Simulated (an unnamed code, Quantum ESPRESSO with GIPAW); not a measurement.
# Solid-state NMR of SiO2 by GIPAW

The task is to compute the NMR parameters of SiO2 site by site.

Calculated with Quantum ESPRESSO with GIPAW 8.0dev (patched build); DFT, PBEsol, plane-wave PAW (pslibrary 1.0.0 recipes), scalar-relativistic, GIPAW; a patched development version of the program.

### 1. The starting structure

The structure is orthorhombic, space group Pcca (No. 54). The conventional cell has a = 7.627 Å, b = 4.224 Å, c = 8.497 Å, α = 90.00°, β = 90.00°, γ = 90.00°. Nearest to Si lie 4 O at 1.62 to 1.67 Å. O has 2 Si at 1.65 Å nearest. O has 2 Si at 1.63 Å nearest. Nearest to O lie 2 Si at 1.62 Å. Nearest to O lie 2 Si at 1.67 Å. Farther neighbours and most contacts between anions are not listed.

The cell is a computed entry of the Materials Project; it need not be the form that is stable at ambient conditions.

This structure had its atoms relaxed beforehand (DFT, PBEsol, plane-wave PAW (pslibrary 1.0.0 recipes), Quantum ESPRESSO with GIPAW), starting from the database entry, since shieldings follow bond lengths closely.

### 2. The SCF step

First the ground state. The response equations take the occupied wavefunctions as exact, so conv_thr is set much tighter than for an energy. No empty states are asked for: the response is solved without them. The mesh has a spacing of 0.38 Å⁻¹ at most. The PAW files were made with ld1.x from the pslibrary 1.0.0 recipes, with GIPAW reconstruction switched on.

scf.in reads:

```
&control
  calculation = 'scf'
  prefix = 'x'
  outdir = './tmp/'
  pseudo_dir = './'
/
&system
  ibrav = 0
  nat = 24
  ntyp = 2
  ecutwfc = 55
  ecutrho = 330
  nbnd = 64
/
&electrons
  conv_thr = 1.0d-10
  mixing_beta = 0.7
  electron_maxstep = 100
/
ATOMIC_SPECIES
  Si 28.085 Si.pbesol-n-kjpaw_psl.1.0.0-gipaw.UPF
  O 15.999 O.pbesol-n-kjpaw_psl.1.0.0-gipaw.UPF
CELL_PARAMETERS angstrom
  7.62682700 0.00000000 0.00000000
  0.00000000 4.22443100 0.00000000
  0.00000000 0.00000000 8.49738900
ATOMIC_POSITIONS crystal
  Si 0.11905340 0.76871754 0.88476904
  Si 0.88094660 0.76871754 0.61523096
  Si 0.38094660 0.23128246 0.88476904
  Si 0.61905340 0.76871754 0.11523097
  Si 0.61905340 0.23128246 0.61523096
  Si 0.11905340 0.23128246 0.38476903
  Si 0.38094660 0.76871754 0.38476903
  Si 0.88094660 0.23128246 0.11523097
  O -0.00000000 0.00000000 0.50000000
  O 0.50000000 0.00000000 0.00000000
  O 0.00000000 0.59673310 0.75000000
  O 0.50000000 -0.00000000 0.50000000
  O 0.75000000 0.00000000 0.21142962
  O 0.00000000 0.00000000 0.00000000
  O 0.75000000 0.50000000 0.03299626
  O 0.75000000 0.50000000 0.53299626
  O 0.25000000 0.50000000 0.96700374
  O 0.50000000 0.59673310 0.25000000
  O 0.50000000 0.40326690 0.75000000
  O 0.25000000 0.50000000 0.46700374
  O 0.25000000 0.00000000 0.78857038
  O 0.00000000 0.40326690 0.25000000
  O 0.75000000 0.00000000 0.71142962
  O 0.25000000 0.00000000 0.28857038
K_POINTS automatic
  3 4 2 1 1 1
```

The run is started by

```bash
> mpirun -np 4 pw.x -nk 4 -in scf.in > scf.out
```

The log of the run:

```text
using ibrav=0 with symmetry is DISCOURAGED, use correct ibrav instead

     bravais-lattice index     =            0
     lattice parameter (alat)  =      14.4126  a.u.
     unit-cell volume          =    1847.5416 (a.u.)^3
     number of atoms/cell      =           24
     number of atomic types    =            2
     number of electrons       =       128.00
     number of Kohn-Sham states=           64
     kinetic-energy cutoff     =      55.0000  Ry
     charge density cutoff     =     330.0000  Ry
     scf convergence threshold =      1.0E-10
     mixing beta               =       0.7000
     number of iterations used =            8  plain     mixing
     Exchange-correlation= SLA-PW-PSX-PSC
                           (   1   4  10   8   0   0   0)
[...]
Si                4.00    28.08500     Si( 1.00)
     O                 6.00    15.99900     O ( 1.00)

      8 Sym. Ops., with inversion, found ( 6 have fractional translation)
[...]
number of k points=     4
[...]
Dense  grid:   187069 G-vectors     FFT dimensions: (  90,  48,  96)

     Smooth grid:   101767 G-vectors     FFT dimensions: (  72,  40,  80)

     Check: negative core charge=   -0.000003

     Initial potential from superposition of free atoms

     starting charge     127.9957, renormalised to     128.0000
     Starting wfcs are   96 randomized atomic wfcs

     Self-consistent Calculation

     iteration #  1     ecut=    55.00 Ry     beta= 0.70
     Davidson diagonalization with overlap
     ethr =  1.00E-02,  avg # of iterations =  2.0

     total energy              =   -1020.71262702 Ry
     estimated scf accuracy    <       7.40565979 Ry

     iteration #  2     ecut=    55.00 Ry     beta= 0.70
     Davidson diagonalization with overlap
     ethr =  5.79E-03,  avg # of iterations =  7.2

     total energy              =   -1025.50499544 Ry
     estimated scf accuracy    <       2.97107652 Ry

     iteration #  3     ecut=    55.00 Ry     beta= 0.70
     Davidson diagonalization with overlap
     ethr =  2.32E-03,  avg # of iterations =  2.0

     total energy              =   -1025.28213876 Ry
     estimated scf accuracy    <       0.89435274 Ry

[...]
total energy              =   -1026.09627080 Ry
[...]
iteration # 36     ecut=    55.00 Ry     beta= 0.70
     Davidson diagonalization with overlap
     ethr =  1.01E-13,  avg # of iterations =  1.2

     total energy              =   -1026.09627080 Ry
     estimated scf accuracy    <          1.3E-10 Ry

     iteration # 37     ecut=    55.00 Ry     beta= 0.70
     Davidson diagonalization with overlap
     ethr =  1.01E-13,  avg # of iterations =  2.0

     End of self-consistent calculation
     [one-electron energies left out]

!    total energy              =   -1026.09627080 Ry
     total all-electron energy =     -7034.950223 Ry
     estimated scf accuracy    <          6.8E-11 Ry

     The total energy is the sum of the following terms:
     one-electron contribution =    -207.62213648 Ry
     hartree contribution      =     181.42614388 Ry
     xc contribution           =    -169.19098891 Ry
     ewald contribution        =    -407.57062371 Ry
     one-center paw contrib.   =    -423.13866559 Ry

     convergence has been achieved in  37 iterations
[...]
JOB DONE.
```

Elapsed: 2.6 min, on 4 MPI ranks of Arm Neoverse V2, shared host; peak memory 1.5 GiB; 10 min of CPU time.

It converged in 37 cycles to an estimated accuracy of 7e-11 Ry, on 4 irreducible k-points.

### 3. Shieldings

A uniform field breaks periodicity, so gipaw.x applies it as a wave of small q and takes the limit. It solves for the first-order states, builds the induced current and gets the field at each nucleus by Biot–Savart; the PAW spheres add what the smooth waves miss near the nuclei. pawproj makes the reconstruction use the PAW data sets' own projectors.

nmr.in reads:

```
&inputgipaw
  job = 'nmr'
  prefix = 'x'
  tmp_dir = './tmp/'
  restart_mode = 'from_scratch'
  verbosity = 'low'
  q_gipaw = 0.01
  spline_ps = .true.
  conv_threshold = 1.0d-11
  use_nmr_macroscopic_shape = .false.
  pawproj(1) = .true.
  pawproj(2) = .true.
/
```

The run is started by

```bash
> mpirun -np 4 gipaw.x -in nmr.in > nmr.out
```

The log of the run:

```text
[banner, memory and clock lines left out]
[a note of our patched build left out]

     Parallelizing q-star over 1 images

     IMPORTANT: XC functional enforced from input :
     Exchange-correlation= PBESOL
                           (   1   4  10   8   0   0   0)
     Any further DFT definition will be discarded
     Please, verify this is what you really want

     Check: negative core charge=   -0.000003
[...]
alpha_pv=     38.5535 eV

     spline_ps is .false., expect some extrapolation errors

     q-space interpolation up to    66.00 Rydberg

     GIPAW job: nmr
     NMR macroscopic correction: no
[...]
Computing the magnetic susceptibility     isolve=0    ethr=  0.1000E-10
     Starting from scratch
     k-point #    1 of     4      pool #  1    cpu time:       1.5
[...]
End of magnetic susceptibility calculation

     f-sum rule (1st term):
          -120.6933          0.0000          0.0000
             0.0000       -120.6803          0.0000
             0.0000          0.0000       -120.6674

     f-sum rule (2nd term):
            -2.7522          0.0000          0.0000
             0.0000         -2.7617          0.0000
             0.0000          0.0000         -2.7759

     f-sum rule (should be  -123.4390):
          -123.4454          0.0000          0.0000
             0.0000       -123.4420          0.0000
             0.0000          0.0000       -123.4433

[... susceptibilities left out ...]
     Contributions to the NMR chemical shifts: -------------------------------

     Macroscopic shape contribution in ppm:                    0.00
             0.0000          0.0000          0.0000
             0.0000          0.0000          0.0000
             0.0000          0.0000          0.0000

     Core contribution in ppm:

     Atom  1  Si  pos: (  0.119053  0.425786  0.985761)  core sigma:         836.91
     Atom  2  Si  pos: (  0.880947  0.425786  0.685456)  core sigma:         836.91
     Atom  3  Si  pos: (  0.380947  0.128105  0.985761)  core sigma:         836.91
     Atom  4  Si  pos: (  0.619053  0.425786  0.128384)  core sigma:         836.91
     Atom  5  Si  pos: (  0.619053  0.128105  0.685456)  core sigma:         836.91
     Atom  6  Si  pos: (  0.119053  0.128105  0.428688)  core sigma:         836.91
     Atom  7  Si  pos: (  0.380947  0.425786  0.428688)  core sigma:         836.91
     Atom  8  Si  pos: (  0.880947  0.128105  0.128384)  core sigma:         836.91
     Atom  9  O   pos: (  0.000000  0.000000  0.557072)  core sigma:         270.50
     Atom 10  O   pos: (  0.500000  0.000000  0.000000)  core sigma:         270.50
     Atom 11  O   pos: (  0.000000  0.330525  0.835609)  core sigma:         270.50
     Atom 12  O   pos: (  0.500000  0.000000  0.557072)  core sigma:         270.50
     Atom 13  O   pos: (  0.750000  0.000000  0.235563)  core sigma:         270.50
     Atom 14  O   pos: (  0.000000  0.000000  0.000000)  core sigma:         270.50
     Atom 15  O   pos: (  0.750000  0.276946  0.036763)  core sigma:         270.50
     Atom 16  O   pos: (  0.750000  0.276946  0.593835)  core sigma:         270.50
     Atom 17  O   pos: (  0.250000  0.276946  1.077382)  core sigma:         270.50
     Atom 18  O   pos: (  0.500000  0.330525  0.278536)  core sigma:         270.50
[...]
Atom 23  O   pos: (  0.750000  0.000000  0.792636)  core sigma:         270.50
     Atom 24  O   pos: (  0.250000  0.000000  0.321509)  core sigma:         270.50

     Bare contribution in ppm:

     Atom  1  Si  pos: (  0.119053  0.425786  0.985761)  bare sigma:         -28.34
[...]
Atom  2  Si  pos: (  0.880947  0.425786  0.685456)  bare sigma:         -28.34
[...]
Atom  3  Si  pos: (  0.380947  0.128105  0.985761)  bare sigma:         -28.34
[...]
Atom  4  Si  pos: (  0.619053  0.425786  0.128384)  bare sigma:         -28.34
[...]
Atom  5  Si  pos: (  0.619053  0.128105  0.685456)  bare sigma:         -28.34
[...]
Atom  6  Si  pos: (  0.119053  0.128105  0.428688)  bare sigma:         -28.34
[...]
Atom  7  Si  pos: (  0.380947  0.425786  0.428688)  bare sigma:         -28.34
[...]
Atom  8  Si  pos: (  0.880947  0.128105  0.128384)  bare sigma:         -28.34
[...]
Atom  9  O   pos: (  0.000000  0.000000  0.557072)  bare sigma:          48.22
[...]
Atom 10  O   pos: (  0.500000  0.000000  0.000000)  bare sigma:          48.22
[...]
Atom 11  O   pos: (  0.000000  0.330525  0.835609)  bare sigma:          50.54
[...]
Atom 12  O   pos: (  0.500000  0.000000  0.557072)  bare sigma:          48.22
[...]
Atom 13  O   pos: (  0.750000  0.000000  0.235563)  bare sigma:          44.09
[...]
Atom 14  O   pos: (  0.000000  0.000000  0.000000)  bare sigma:          48.22
[...]
Atom 15  O   pos: (  0.750000  0.276946  0.036763)  bare sigma:          46.80
[...]
Atom 16  O   pos: (  0.750000  0.276946  0.593835)  bare sigma:          46.80
[...]
Atom 23  O   pos: (  0.750000  0.000000  0.792636)  para_oo sigma:          -2.29
[...]
Atom 24  O   pos: (  0.250000  0.000000  0.321509)  para_oo sigma:          -2.29
[...]
Paramagnetic US L_R Q_R contribution in ppm:

     Atom  1  Si  pos: (  0.119053  0.425786  0.985761)  para_lq sigma:           1.46
[...]
Atom  2  Si  pos: (  0.880947  0.425786  0.685456)  para_lq sigma:           1.46
[...]
Atom  3  Si  pos: (  0.380947  0.128105  0.985761)  para_lq sigma:           1.46
[...]
Atom  4  Si  pos: (  0.619053  0.425786  0.128384)  para_lq sigma:           1.46
[...]
Atom  5  Si  pos: (  0.619053  0.128105  0.685456)  para_lq sigma:           1.46
[...]
Atom  6  Si  pos: (  0.119053  0.128105  0.428688)  para_lq sigma:           1.46
[...]
Atom  7  Si  pos: (  0.380947  0.425786  0.428688)  para_lq sigma:           1.46
[...]
Atom  8  Si  pos: (  0.880947  0.128105  0.128384)  para_lq sigma:           1.46
[...]
Atom  9  O   pos: (  0.000000  0.000000  0.557072)  para_lq sigma:        -207.72
[...]
Atom 10  O   pos: (  0.500000  0.000000  0.000000)  para_lq sigma:        -207.72
[...]
Atom 11  O   pos: (  0.000000  0.330525  0.835609)  para_lq sigma:        -204.33
[...]
Atom 12  O   pos: (  0.500000  0.000000  0.557072)  para_lq sigma:        -207.72
[...]
Atom 13  O   pos: (  0.750000  0.000000  0.235563)  para_lq sigma:        -203.79
[...]
Atom 14  O   pos: (  0.000000  0.000000  0.000000)  para_lq sigma:        -207.72
[...]
Atom 15  O   pos: (  0.750000  0.276946  0.036763)  para_lq sigma:        -207.39
[...]
Atom 16  O   pos: (  0.750000  0.276946  0.593835)  para_lq sigma:        -207.39
[...]
Atom 17  O   pos: (  0.250000  0.276946  1.077382)  para_lq sigma:        -207.39
[...]
Atom 18  O   pos: (  0.500000  0.330525  0.278536)  para_lq sigma:        -204.33
[...]
Atom 23  O   pos: (  0.750000  0.000000  0.792636)  para_lq sigma:        -203.79
[...]
Atom 24  O   pos: (  0.250000  0.000000  0.321509)  para_lq sigma:        -203.79
[...]
Total NMR chemical shifts in ppm: ---------------------------------------
     (adopting the Simpson convention for anisotropy and asymmetry)-----------

     Atom  1  Si  pos: (  0.119053  0.425786  0.985761)  Total sigma:         421.70
           425.4569          4.3434          6.6542
            -6.4064        419.8998        -11.7781
             7.8176         17.0596        419.7359

     Si      1    anisotropy:     13.08    eta:    0.8576
[...]
Atom  2  Si  pos: (  0.880947  0.425786  0.685456)  Total sigma:         421.70
[... its tensor is left out ...]
     Atom  3  Si  pos: (  0.380947  0.128105  0.985761)  Total sigma:         421.70
[... its tensor is left out ...]
     Atom  4  Si  pos: (  0.619053  0.425786  0.128384)  Total sigma:         421.70
[... its tensor is left out ...]
     Atom  5  Si  pos: (  0.619053  0.128105  0.685456)  Total sigma:         421.70
[... its tensor is left out ...]
     Atom  6  Si  pos: (  0.119053  0.128105  0.428688)  Total sigma:         421.70
[... its tensor is left out ...]
     Atom  7  Si  pos: (  0.380947  0.425786  0.428688)  Total sigma:         421.70
[... its tensor is left out ...]
     Atom  8  Si  pos: (  0.880947  0.128105  0.128384)  Total sigma:         421.70
[... its tensor is left out ...]
     Atom  9  O   pos: (  0.000000  0.000000  0.557072)  Total sigma:         174.49
           178.3572         25.6257        -28.8188
            19.6050        169.6834        -11.6851
           -30.0827        -25.0356        175.4373

     O       9    anisotropy:     71.86    eta:    0.1557
[...]
Atom 10  O   pos: (  0.500000  0.000000  0.000000)  Total sigma:         174.49
[... its tensor is left out ...]
     Atom 11  O   pos: (  0.000000  0.330525  0.835609)  Total sigma:         180.75
           184.4617         -0.0000         29.2240
            -0.0000        155.2411          0.0000
            27.9339         -0.0000        202.5335

     O      11    anisotropy:     64.09    eta:    0.1939
[...]
Atom 12  O   pos: (  0.500000  0.000000  0.557072)  Total sigma:         174.49
[... its tensor is left out ...]
     Atom 13  O   pos: (  0.750000  0.000000  0.235563)  Total sigma:         158.04
           156.3540         11.1869         -0.0000
            10.6848        161.2286         -0.0000
            -0.0000         -0.0000        156.5275

     O      13    anisotropy:     17.94    eta:    0.7476
[...]
Atom 14  O   pos: (  0.000000  0.000000  0.000000)  Total sigma:         174.49
[... its tensor is left out ...]
     Atom 15  O   pos: (  0.750000  0.276946  0.036763)  Total sigma:         168.85
           166.9006        -23.6064          0.0000
           -30.9722        186.9650         -0.0000
             0.0000         -0.0000        152.6830

     O      15    anisotropy:     55.74    eta:    0.1299
[...]
Atom 16  O   pos: (  0.750000  0.276946  0.593835)  Total sigma:         168.85
[... its tensor is left out ...]
     Atom 17  O   pos: (  0.250000  0.276946  1.077382)  Total sigma:         168.85
[... its tensor is left out ...]
     Atom 18  O   pos: (  0.500000  0.330525  0.278536)  Total sigma:         180.75
[... its tensor is left out ...]
     Atom 19  O   pos: (  0.500000  0.223366  0.835609)  Total sigma:         180.75
[... its tensor is left out ...]
     Atom 20  O   pos: (  0.250000  0.276946  0.520310)  Total sigma:         168.85
[... its tensor is left out ...]
     Atom 21  O   pos: (  0.250000  0.000000  0.878582)  Total sigma:         158.04
[... its tensor is left out ...]
     Atom 22  O   pos: (  0.000000  0.223366  0.278536)  Total sigma:         180.75
[... its tensor is left out ...]
     Atom 23  O   pos: (  0.750000  0.000000  0.792636)  Total sigma:         158.04
[... its tensor is left out ...]
     Atom 24  O   pos: (  0.250000  0.000000  0.321509)  Total sigma:         158.04
[... its tensor is left out ...]
```

Wall time 14 min (4 MPI ranks); peak memory 1 GiB.

The f-sum rule is met to 0.0064 of 123.4 (0.005 %). Converged shieldings require that this miss be small, but a small miss does not prove them.

From the symmetric part of each tensor, with principal values σ11 ≤ σ22 ≤ σ33: σ_iso is their mean, the span is σ33 − σ11 and the skew 3(σ_iso − σ22)/span. (gipaw.x prints an anisotropy in another convention.)

```tsv
site	atom no.	atoms in cell	σ_iso (ppm)	span (ppm)	skew
Si	1	8	421.7	16.8	0.11
O(1)	9	4	174.5	75.6	0.80
O(2)	11	4	180.7	68.2	0.76
O(3)	13	4	158.0	22.4	0.20
O(4)	15	4	168.8	58.1	0.83
```

The macroscopic shape term is switched off. For a spherical sample the valence susceptibility of this run would add about 9 ppm to every site, a rough estimate, since the susceptibility converges slowly and lacks part of the PAW terms. Differences within the crystal don't depend on it, but shieldings of different compounds can't be compared to better than a few ppm without it.

In this run the largest span is that of O(1) (site symmetry -1), with principal values 146.8, 154.3 and 222.4 ppm.

(Continued in part 2 of 2.)

[Banner, clock, file and message-heading lines were taken out of the pw.x and gipaw.x logs.]

[Logs are printed without paths, hosts, clocks, repeated set-up lines and the standing remarks that a program may print on its own settings, such as how far it seeks lower states.]

[Hosts, paths, dates, database ids (printed as entryN), source tags and the programs' standing remarks are cut or masked in the printed files.]

[Where no reference line passes its bar on scatter, no shift is given, so a measured shift of this compound may stand uncompared.]
